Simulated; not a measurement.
**Lattice dynamics of H4C (I-43m)**

Aim: the vibrations of H4C (I-43m), their spectra, and whether the structure is stable.

Method: DFT LDA, scalar-relativistic, plane waves, PAW.

## Step 1: Starting point

It takes space group I-43m (No. 217, cubic). Conventional cell: a = 4.958 Å, b = 4.958 Å, c = 4.958 Å, α = 90.00°, β = 90.00°, γ = 90.00°. H has 1 C at 1.09 Å nearest. Nearest to C lie 4 H at 1.09 Å. Farther neighbours are not listed.

Structure file:

```cif
data_structure
_symmetry_space_group_name_H-M 'I-43m'
_symmetry_Int_Tables_number 217
_cell_length_a 4.9578
_cell_length_b 4.9578
_cell_length_c 4.9578
_cell_angle_alpha 90.000
_cell_angle_beta 90.000
_cell_angle_gamma 90.000
_cell_volume 121.87
loop_
_atom_site_label
_atom_site_type_symbol
_atom_site_symmetry_multiplicity
_atom_site_Wyckoff_symbol
_atom_site_fract_x
_atom_site_fract_y
_atom_site_fract_z
_atom_site_occupancy
H1 H 8 c 0.37316 0.37316 0.62684 1
C1 C 2 a 0.00000 0.00000 0.00000 1
```

## Step 2: Relaxation, k-mesh 6×6×6

The cell and atoms are relaxed, since residual forces and stress would shift the frequencies.

The input, input.yaml:

```yaml
crystal:
  lattice:
    - [-2.4789246809, 2.4789246809, 2.4789246809]
    - [2.4789246809, -2.4789246809, 2.4789246809]
    - [2.4789246809, 2.4789246809, -2.4789246809]
  atoms:
    - { symbol: H, position: [0.0, 0.0, 0.74631287] }
    - { symbol: H, position: [0.74631287, 0.0, 0.0] }
    - { symbol: H, position: [0.0, 0.74631287, 0.0] }
    - { symbol: H, position: [0.25368713, 0.25368713, 0.25368713] }
    - { symbol: C, position: [0.0, 0.0, 0.0] }
kpoints:
  mp_grid: { grid: [6, 6, 6] }
hamiltonian:
  xc: lda
scf:
  occupations: { method: gaussian, width: 0.02 }
output:
  forces: true
  stress: true
  eigenvalues: true
relax:
  adjacent_minimum: "off"
  f_tol: 0.005
  max_steps: 80
  cell: { stress_tol: 0.05 }
```

Launch:

```bash
dft run input.yaml --threads 4 --pin off --max-ram 7168MiB --backend cpu --events-out ev --progress --plain --runs-dir out
```

Numbers of over 12 decimals in the logs are rounded to 6 here.

Log:

```text
Engine: dft, aarch64-unknown-linux-gnu
Pseudopotentials: kind: paw
Pseudopotential: H, paw, valence charge 1, recommended cutoff 420 eV (normal), H.paw
Pseudopotential: C, paw, valence charge 4, recommended cutoff 420 eV (normal), C.paw
Functional definition: SPW92
  exchange = slater_x
  correlation = pw_c
Crystal: 5 atoms, lattice volume = 60.933 Å³
Basis set: ecut = 420 eV, 1205 PW (Γ)
Bands: 9, of which v1, the nominal top of the filled ones, is band 4 counted from 1 (3 counted from 0)
Symmetry: 24 space group operations
Space group: I-43m (ITA 217), of the structure as read, at distance tolerance 3.9e-5 Å
k-points: 16 of 216 (time reversal used)
Non-local potential: H, projectors of the file, l = 0: 2, l = 1: 1
Non-local potential: C, projectors of the file, l = 0: 2, l = 1: 2, l = 2: 1
PAW form: soft (Blöchl's): semilocal exchange-correlation on the pseudo side does not see the compensation charge
PAW frozen core: C, regenerated for the run's functional, and the local potential with it (the file was generated under x = pbe(κ = 0.804, μ = 0.219515), c = pbe(β = 0.066725))
PAW one-centre angular grid: H, 110 points (default); XC on 64 Gauss nodes
PAW one-centre angular grid: C, 110 points (default); XC on 64 Gauss nodes
Initial density: superposition of atomic densities (neutral atoms: chi_scale 0, normalization atom), corrected by the library's trained network
Initial wavefunctions: pseudopotential atomic-orbital guess
Functional: x = slater, c = lda
SCF iter   1: F=—  HF=-306.301805 eV  |F-HF|=—  |Δ(HF+E_count)|=         —  Δρ=7.95e-3  dr2=1.94e-2  ethr=1.77e-3  ⟨swp⟩=4.9  Hψ=977  notcnv=0
preconditioner: auto → none  [insulator: Δε(μ)=7.228 eV  Ē_g=14.176 eV  σ=0.020 eV  W_gap=1.00  n_scr=12 (ndim 8)  ℏωp=13.5 eV  f_vac=0.236  D(μ)=0.00/eV (n_scr^D=0)  ε∞_Penn≈1.9]
SCF iter   2: F=—  HF=-306.295930 eV  |F-HF|=—  |Δ(HF+E_count)|=   5.88e-3  Δρ=2.65e-3  dr2=2.63e-3  ethr=2.43e-4  ⟨swp⟩=2.1  Hψ=333  notcnv=0  defer=2
SCF iter   3: F=—  HF=-306.295102 eV  |F-HF|=—  |Δ(HF+E_count)|=   8.27e-4  Δρ=8.64e-4  dr2=4.09e-4  ethr=3.28e-5  ⟨swp⟩=2.9  Hψ=252  notcnv=0  defer=16
SCF iter   4: F=—  HF=-306.294972 eV  |F-HF|=—  |Δ(HF+E_count)|=   1.30e-4  Δρ=9.02e-5  dr2=1.64e-6  ethr=5.12e-6  ⟨swp⟩=2.0  Hψ=182  notcnv=0  defer=16
SCF iter   5: F=—  HF=-306.294974 eV  |F-HF|=—  |Δ(HF+E_count)|=   1.37e-6  Δρ=2.64e-5  dr2=3.45e-7  ethr=2.05e-8  ⟨swp⟩=2.2  Hψ=192  notcnv=0  defer=16
SCF iter   6: F=-306.294974 eV  HF=-306.294974 eV  |F-HF|=4.81e-10  |Δ(HF+E_count)|=   1.02e-7  Δρ=2.16e-6  dr2=1.20e-9  ethr=1.25e-9  ⟨swp⟩=8.2  Hψ=756  notcnv=0
SCF 1 converged in 6 iterations: F = -306.294974 eV  dr2 = 1.20e-9
  greatest PAW one-centre occupation: 0.655 electrons in one spin orbital (limit 2), on the C atom at site 4 (counted from 0), in its partial waves of l = 0
relax step   1: F+E_penalty+E_count = -306.29497364 eV  Δ(F+E_penalty+E_count) = +0.000e0 eV  max|allowed force component| = 1.934e-1 eV/Å  Δτ_max = 0.0000 Å  P = +0.634 GPa  Ω = 60.933 Å³  (6 SCF iters, dr2 threshold 1.00e-7 eV, accepted)
Crystal: 5 atoms, lattice volume = 58.120 Å³
Basis set: ecut = 420 eV, 1157 PW (Γ)
Initial density: handed on by an earlier stage of this run
Initial wavefunctions: those handed on with the density
iter 1 solved again at ethr=7.42e-5 eV; its pass at ethr=3.10e-3 eV (dr2=5.94e-3 eV) is discarded
SCF iter   1: F=—  HF=-306.317713 eV  |F-HF|=—  |Δ(HF+E_count)|=         —  Δρ=4.03e-3  dr2=6.16e-3  ethr=7.42e-5  ⟨swp⟩=1.1  Hψ=1244  notcnv=0
preconditioner: auto → none  [insulator: Δε(μ)=7.269 eV  Ē_g=14.281 eV  σ=0.020 eV  W_gap=1.00  n_scr=12 (ndim 8)  ℏωp=13.8 eV  f_vac=0.154  D(μ)=0.00/eV (n_scr^D=0)  ε∞_Penn≈1.9]
SCF iter   2: F=—  HF=-306.316935 eV  |F-HF|=—  |Δ(HF+E_count)|=   7.79e-4  Δρ=1.75e-3  dr2=1.11e-3  ethr=7.42e-5  ⟨swp⟩=1.0  Hψ=144  notcnv=0
SCF iter   3: F=—  HF=-306.316899 eV  |F-HF|=—  |Δ(HF+E_count)|=   3.52e-5  Δρ=2.73e-4  dr2=2.94e-5  ethr=1.39e-5  ⟨swp⟩=2.0  Hψ=191  notcnv=0
SCF iter   4: F=—  HF=-306.316899 eV  |F-HF|=—  |Δ(HF+E_count)|=   4.35e-7  Δρ=1.11e-4  dr2=8.93e-6  ethr=3.67e-7  ⟨swp⟩=2.0  Hψ=198  notcnv=0
SCF iter   5: F=—  HF=-306.316897 eV  |F-HF|=—  |Δ(HF+E_count)|=   1.95e-6  Δρ=4.88e-5  dr2=1.58e-6  ethr=1.12e-7  ⟨swp⟩=1.9  Hψ=189  notcnv=0
SCF iter   6: F=-306.316897 eV  HF=-306.316897 eV  |F-HF|=2.58e-8  |Δ(HF+E_count)|=   4.58e-7  Δρ=8.20e-6  dr2=3.40e-8  ethr=6.25e-9  ⟨swp⟩=5.8  Hψ=709  notcnv=0
SCF 2 converged in 6 iterations: F = -306.316897 eV  dr2 = 3.40e-8
  greatest PAW one-centre occupation: 0.652 electrons in one spin orbital (limit 2), on the C atom at site 4 (counted from 0), in its partial waves of l = 0
relax step   2: F+E_penalty+E_count = -306.31689658 eV  Δ(F+E_penalty+E_count) = -2.192e-2 eV  max|allowed force component| = 6.748e-2 eV/Å  Δτ_max = 0.0241 Å  P = -0.157 GPa  Ω = 58.120 Å³  energy of the carried Pulay correction = +4.699e-3 eV  (6 SCF iters, dr2 threshold 5.00e-7 eV, accepted)
Crystal: 5 atoms, lattice volume = 49.808 Å³
Basis set: ecut = 420 eV, 959 PW (Γ)
iter 1 solved again at ethr=9.79e-4 eV; its pass at ethr=3.10e-3 eV (dr2=7.83e-2 eV) is discarded
SCF iter   1: F=—  HF=-306.384932 eV  |F-HF|=—  |Δ(HF+E_count)|=         —  Δρ=1.25e-2  dr2=7.84e-2  ethr=9.79e-4  ⟨swp⟩=1.0  Hψ=1333  notcnv=0
preconditioner: auto → none  [insulator: Δε(μ)=7.442 eV  Ē_g=14.738 eV  σ=0.020 eV  W_gap=1.00  n_scr=12 (ndim 8)  ℏωp=14.9 eV  f_vac=0.000  D(μ)=0.00/eV (n_scr^D=0)  ε∞_Penn≈2.0]
SCF iter   2: F=—  HF=-306.366377 eV  |F-HF|=—  |Δ(HF+E_count)|=   1.86e-2  Δρ=6.68e-3  dr2=1.26e-2  ethr=9.79e-4  ⟨swp⟩=2.9  Hψ=255  notcnv=0
SCF iter   3: F=—  HF=-306.364762 eV  |F-HF|=—  |Δ(HF+E_count)|=   1.62e-3  Δρ=1.75e-3  dr2=2.06e-3  ethr=1.57e-4  ⟨swp⟩=2.7  Hψ=280  notcnv=0
SCF iter   4: F=—  HF=-306.364342 eV  |F-HF|=—  |Δ(HF+E_count)|=   4.19e-4  Δρ=3.90e-4  dr2=2.24e-5  ethr=2.58e-5  ⟨swp⟩=2.9  Hψ=265  notcnv=0
SCF iter   5: F=—  HF=-306.364353 eV  |F-HF|=—  |Δ(HF+E_count)|=   1.04e-5  Δρ=1.65e-5  dr2=1.88e-7  ethr=3.56e-9  ⟨swp⟩=4.7  Hψ=726  notcnv=0
SCF iter   6: F=-306.364353 eV  HF=-306.364353 eV  |F-HF|=8.57e-11  |Δ(HF+E_count)|=   5.65e-8  Δρ=1.10e-6  dr2=1.93e-10  ethr=2.35e-9  ⟨swp⟩=2.2  Hψ=477  notcnv=0
SCF 3 converged in 6 iterations: F = -306.364353 eV  dr2 = 1.93e-10
  greatest PAW one-centre occupation: 0.651 electrons in one spin orbital (limit 2), on the C atom at site 4 (counted from 0), in its partial waves of l = 0
relax step   3: F+E_penalty+E_count = -306.36435271 eV  Δ(F+E_penalty+E_count) = -4.746e-2 eV  max|allowed force component| = 1.838e-2 eV/Å  Δτ_max = 0.0643 Å  P = -0.717 GPa  Ω = 49.808 Å³  energy of the carried Pulay correction = +1.999e-2 eV  (6 SCF iters, dr2 threshold 2.85e-7 eV, accepted)
[... from here on, the SCF cycles and remarks between the steps are left out ...]
relax step   4: F+E_penalty+E_count = -306.39983959 eV  Δ(F+E_penalty+E_count) = -3.549e-2 eV  max|allowed force component| = 5.271e-2 eV/Å  Δτ_max = 0.0605 Å  P = +0.283 GPa  Ω = 42.420 Å³  energy of the carried Pulay correction = +3.565e-2 eV  (6 SCF iters, dr2 threshold 5.00e-7 eV, accepted)
relax step   5: F+E_penalty+E_count = -306.40651529 eV  Δ(F+E_penalty+E_count) = -6.676e-3 eV  max|allowed force component| = 7.823e-2 eV/Å  Δτ_max = 0.0254 Å  P = +0.914 GPa  Ω = 39.740 Å³  energy of the carried Pulay correction = +4.190e-2 eV  (6 SCF iters, dr2 threshold 2.01e-7 eV, accepted)
relax step   6: F+E_penalty+E_count = -306.40620263 eV  Δ(F+E_penalty+E_count) = +3.127e-4 eV  max|allowed force component| = 4.686e-2 eV/Å  Δτ_max = 0.0021 Å  P = -0.433 GPa  Ω = 40.290 Å³  energy of the carried Pulay correction = +4.059e-2 eV  (4 SCF iters, dr2 threshold 5.00e-7 eV, accepted)
relax step   7: F+E_penalty+E_count = -306.40625599 eV  Δ(F+E_penalty+E_count) = -5.336e-5 eV  max|allowed force component| = 5.894e-5 eV/Å  Δτ_max = 0.0047 Å  P = +0.013 GPa  Ω = 40.459 Å³  energy of the carried Pulay correction = +4.019e-2 eV  (4 SCF iters, dr2 threshold 4.68e-7 eV, accepted)
relax step   8: F+E_penalty+E_count = -306.39389016 eV  Δ(F+E_penalty+E_count) = +1.237e-2 eV  max|allowed force component| = 5.610e-3 eV/Å  Δτ_max = 0.0000 Å  P = -0.283 GPa  Ω = 40.459 Å³  stress off target by 2.83e-1 GPa  SCF on the basis re-selected at this cell (its energy is not comparable with the rows above)  (7 SCF iters)
relax step   9: F+E_penalty+E_count = -306.40057863 eV  Δ(F+E_penalty+E_count) = -6.688e-3 eV  max|allowed force component| = 7.365e-4 eV/Å  Δτ_max = 0.0237 Å  P = +0.156 GPa  Ω = 38.250 Å³  energy of the carried Pulay correction = +5.206e-3 eV  (6 SCF iters, dr2 threshold 2.00e-7 eV, accepted)
relax step  10: F+E_penalty+E_count = -306.39983126 eV  Δ(F+E_penalty+E_count) = +7.474e-4 eV  max|allowed force component| = 6.295e-4 eV/Å  Δτ_max = 0.0046 Å  P = +0.036 GPa  Ω = 38.679 Å³  energy of the carried Pulay correction = +4.205e-3 eV  (5 SCF iters, dr2 threshold 6.10e-8 eV, accepted)
iter 1 solved again at ethr=8.77e-8 eV; its pass at ethr=3.10e-3 eV (dr2=7.02e-6 eV) is discarded
SCF iter   1: F=—  HF=-306.395951 eV  |F-HF|=—  |Δ(HF+E_count)|=         —  Δρ=2.20e-4  dr2=2.22e-6  ethr=8.77e-8  ⟨swp⟩=2.8  Hψ=1294  notcnv=0
preconditioner: auto → none  [insulator: Δε(μ)=7.574 eV  Ē_g=15.343 eV  σ=0.020 eV  W_gap=1.00  n_scr=12 (ndim 8)  ℏωp=16.9 eV  f_vac=0.000  D(μ)=0.00/eV (n_scr^D=0)  ε∞_Penn≈2.2]
SCF iter   2: F=—  HF=-306.395952 eV  |F-HF|=—  |Δ(HF+E_count)|=   1.34e-6  Δρ=1.10e-4  dr2=5.05e-7  ethr=2.78e-8  ⟨swp⟩=1.8  Hψ=180  notcnv=0
SCF iter   3: F=—  HF=-306.395955 eV  |F-HF|=—  |Δ(HF+E_count)|=   3.11e-6  Δρ=2.32e-5  dr2=1.12e-7  ethr=6.31e-9  ⟨swp⟩=2.1  Hψ=200  notcnv=0
SCF iter   4: F=—  HF=-306.395955 eV  |F-HF|=—  |Δ(HF+E_count)|=   1.11e-8  Δρ=1.56e-6  dr2=3.16e-10  ethr=1.40e-9  ⟨swp⟩=2.7  Hψ=201  notcnv=0
SCF iter   5: F=-306.395955 eV  HF=-306.395955 eV  |F-HF|=6.59e-12  |Δ(HF+E_count)|=  5.70e-11  Δρ=1.74e-7  dr2=8.91e-12  ethr=1.00e-12  ⟨swp⟩=4.6  Hψ=416  notcnv=0
SCF 11 converged in 5 iterations: F = -306.395955 eV  dr2 = 8.91e-12
relax step  11: F+E_penalty+E_count = -306.39595534 eV  Δ(F+E_penalty+E_count) = +3.876e-3 eV  max|allowed force component| = 1.131e-3 eV/Å  Δτ_max = 0.0000 Å  P = -0.038 GPa  Ω = 38.679 Å³  stress off target by 3.78e-2 GPa  SCF on the basis re-selected at this cell (its energy is not comparable with the rows above)  (5 SCF iters)
basis re-selected at this cell: Δ(F+E_penalty+E_count) = +3.876e-3 eV, ΔP = -0.074 GPa vs the last step (what re-selecting the basis moved, of the pressure what is left beyond the Pulay correction that the steps carried, after the strain that the cell walked since its last selection, with what the two solves' SCF thresholds leave and, on support functions, any second-order correction that the steps lacked; it is no measure of the basis error at this ecutwfc). The dense FFT grid was sized anew with the basis: this SCF ran on 25×25×25 points, the steps before it on 27×27×27, so part of this shift can come from that change (see relax.cell in the input reference). [rest of the remark cut]
SCF converged after 5 iterations
Free energy (F): -306.395955 eV
Harris-Foulkes:  -306.395955 eV  (|F-HF|=6.59e-12)
Internal energy: -306.395955 eV  (E = F + TS)
E sigma→0 (E₀):  -306.395955 eV
Fermi energy:    -0.589239 eV
--- Per-component energies (eV) ---
  E_band       = -57.976594
  E_kinetic    = 145.151344
  E_local      = -285.910492  (includes V_loc(G=0)·N_el)
  E_nonlocal   = 34.876821
  E_hartree    = 81.477707
  E_xc         = -82.339185
  E_vxc        = -104.554220  (∫ρ·V_xc dr)
  E_paw        = -94.101426  (= ΣΔE_a)
  E_vpaw       = -10.490164  (= ΣTr[D̂ρ^β])
  E_aug_tail   = -0.005338  (compensation charges beyond the density's cutoff)
  E_ewald      = -105.608219
  E_core_change = 0.062833  (= ΣΔE_core)
  E_smearing   = -0.000000  (= −TS)
  E_closure    = 0.000000  (closes the sum)
  Σ components = -306.395955   (vs F -306.395955, Δ=0.00e0)
--- Forces (eV/Å), atoms counted from 1 ---
  atom   1  H     -0.00113137    -0.00113137     0.00113137
  atom   2  H      0.00113137    -0.00113137    -0.00113137
  atom   3  H     -0.00113137     0.00113137    -0.00113137
  atom   4  H      0.00113137     0.00113137     0.00113137
  atom   5  C      0.00000000     0.00000000    -0.00000000
  max |Σ_I F_I| component: 1.15e-16 eV/Å
--- Stress (GPa, compression-positive) ---
       -0.037796      -0.000000       0.000000
       -0.000000      -0.037796       0.000000
        0.000000       0.000000      -0.037796
  P = ⅓ Tr σ = -0.0378 GPa (-0.378 kbar)
--- Band table (eV; the first three rows and the last of 16) ---
  k-point 0: bands = ["-13.6838", "-4.3762", "-4.3762", "-4.3762", "3.1976", "7.6175", "7.6175", "7.6175", "13.3697"]
  k-point 1: bands = ["-13.4975", "-4.9766", "-4.5780", "-4.3913", "3.8159", "7.0480", "7.3891", "8.4800", "11.4355"]
  k-point 2: bands = ["-13.0699", "-6.0892", "-4.9418", "-4.4230", "4.5767", "6.2318", "7.2368", "10.6648", "11.7714"]
  k-point 15: bands = ["-12.2364", "-5.9536", "-5.9536", "-5.9536", "5.3683", "5.3683", "10.6061", "10.6061", "10.6061"]
--- Relaxed structure (9 steps of the walk, 9 accepted, 2 SCFs on fresh bases) ---
  F+E_penalty+E_count = -306.39595534 eV   max|allowed force component| = 1.131e-3 eV/Å   (the final SCF, on the basis selected at the relaxed cell)
  cell:  # Å, volume = 38.6789 Å³
    - [-2.130450, 2.130450, 2.130450]
    - [2.130450, -2.130450, 2.130450]
    - [2.130450, 2.130450, -2.130450]
  atoms:
    - { symbol: H, position: [0.0, 0.0, 0.701860] }
    - { symbol: H, position: [0.701860, 0.0, 0.0] }
    - { symbol: H, position: [0.0, 0.701860, 0.0] }
    - { symbol: H, position: [0.298140, 0.298140, 0.298140] }
    - { symbol: C, position: [2.4842498794605727e-18, -3.323996317588091e-19, -2.274313269928694e-19] }
```

The job ended after 3.2 s (4 threads of Arm Neoverse V2, shared host; peak memory 0.3 GiB; 9.9 s of CPU time).

Relaxation path:

```csv
step,energy less that of the first step (eV),largest force component (eV/Å),pressure (GPa),volume (Å³)
1,0.0000,0.1934,0.63,60.93
2,-0.0219,0.0675,-0.16,58.12
3,-0.0694,0.0184,-0.72,49.81
4,-0.1049,0.0527,0.28,42.42
5,-0.1115,0.0782,0.91,39.74
6,-0.1112,0.0469,-0.43,40.29
7,-0.1113,0.0001,0.01,40.46
8*,-0.0989,0.0056,-0.28,40.46
9,-0.1056,0.0007,0.16,38.25
10,-0.1049,0.0006,0.04,38.68
11*,-0.1010,0.0011,-0.04,38.68
```

Relaxation steps marked * repeat the geometry before them on a plane-wave basis chosen anew for their cell, so energy and pressure can jump there.

Forces are held to the 24 operations that the run works with; a distortion that breaks them can't arise in this run.

```
     cell as run  before  after   change
           a (Å)   4.294  3.690  -14.1 %
           b (Å)   4.294  3.690  -14.1 %
           c (Å)   4.294  3.690  -14.1 %
volume (Å³/atom)   12.19   7.74  -36.5 %
```

The atoms that moved most (Å, as changes of fractional coordinates times the final cell):

```csv
atom,dx,dy,dz,length
H4,0.095,0.095,0.095,0.164
H1,-0.095,-0.095,0.095,0.164
H2,0.095,-0.095,-0.095,0.164
H3,-0.095,0.095,-0.095,0.164
```

The relaxed structure:

```xyz
5
Lattice="-2.1304 2.1304 2.1304 2.1304 -2.1304 2.1304 2.1304 2.1304 -2.1304" Properties=species:S:1:pos:R:3 pbc="T T T"
H     1.4953    1.4953   -1.4953
H    -1.4953    1.4953    1.4953
H     1.4953   -1.4953    1.4953
H     0.6352    0.6352    0.6352
C     0.0000    0.0000    0.0000
```

This step gave:

- pressure: -0.03780 GPa
- gap on the k-mesh: 7.574 eV
- volume per atom: 7.736 Å³
- direct gap on mesh: 7.574 eV

In this step the volume went from 12.19 to 7.74 Å³/atom.

## Step 3: Bringing the structure to rest, k-mesh 8×8×8

The relaxation is repeated from its end, on the mesh and smearing that suit the cell and gap now reached.

input.yaml, the sections that differ from step 2:

```yaml
crystal:
  lattice:
    - [-2.1304495697, 2.1304495697, 2.1304495697]
    - [2.1304495697, -2.1304495697, 2.1304495697]
    - [2.1304495697, 2.1304495697, -2.1304495697]
  atoms:
    - { symbol: H, position: [0.0, 0.0, 0.7018604818] }
    - { symbol: H, position: [0.7018604818, 0.0, 0.0] }
    - { symbol: H, position: [0.0, 0.7018604818, 0.0] }
    - { symbol: H, position: [0.2981395182, 0.2981395182, 0.2981395182] }
    - { symbol: C, position: [0.0, 0.0, 0.0] }
kpoints:
  mp_grid: { grid: [8, 8, 8] }
# hamiltonian, scf, output, relax: as in step 2
```

Log:

```text
[...]
Crystal: 5 atoms, lattice volume = 38.679 Å³
Basis set: ecut = 420 eV, 767 PW (Γ)
Bands: 9, of which v1, the nominal top of the filled ones, is band 4 counted from 1 (3 counted from 0)
Symmetry: 24 space group operations
[...]
k-points: 29 of 512 (time reversal used)
[...]
cell:  # Å, volume = 38.6789 Å³
    - [-2.1304495697, 2.1304495697, 2.1304495697]
    - [2.1304495697, -2.1304495697, 2.1304495697]
    - [2.1304495697, 2.1304495697, -2.1304495697]
  atoms:
    - { symbol: H, position: [0.0, 0.0, 0.701860] }
    - { symbol: H, position: [0.701860, 0.0, 0.0] }
    - { symbol: H, position: [0.0, 0.701860, 0.0] }
    - { symbol: H, position: [0.2981395182, 0.2981395182, 0.2981395182] }
    - { symbol: C, position: [0.0, 0.0, 0.0] }
[key lines of the parts left out:]
SCF converged after 3 iterations
Free energy (F): -306.396148 eV
Fermi energy:    -0.589242 eV
P = ⅓ Tr σ = -0.0408 GPa (-0.408 kbar)
```

Elapsed: 0.72 s, on 4 threads; peak memory 0.28 GiB.

Little changed from the start: no atom moved by 0.005 Å and no cell edge by 0.1 %.

Numbers from this step:

* pressure: -0.04083 GPa

In this step the volume went from 7.74 to 7.74 Å³/atom.

(Part 1 of 3 ends here.)

[Logs are printed without paths, hosts, clocks, repeated set-up lines and the standing remarks that a program may print on its own settings, such as how far it seeks lower states.]

[Hosts, paths, dates, database ids (printed as entryN), source tags and the programs' standing remarks are cut or masked in the printed files.]
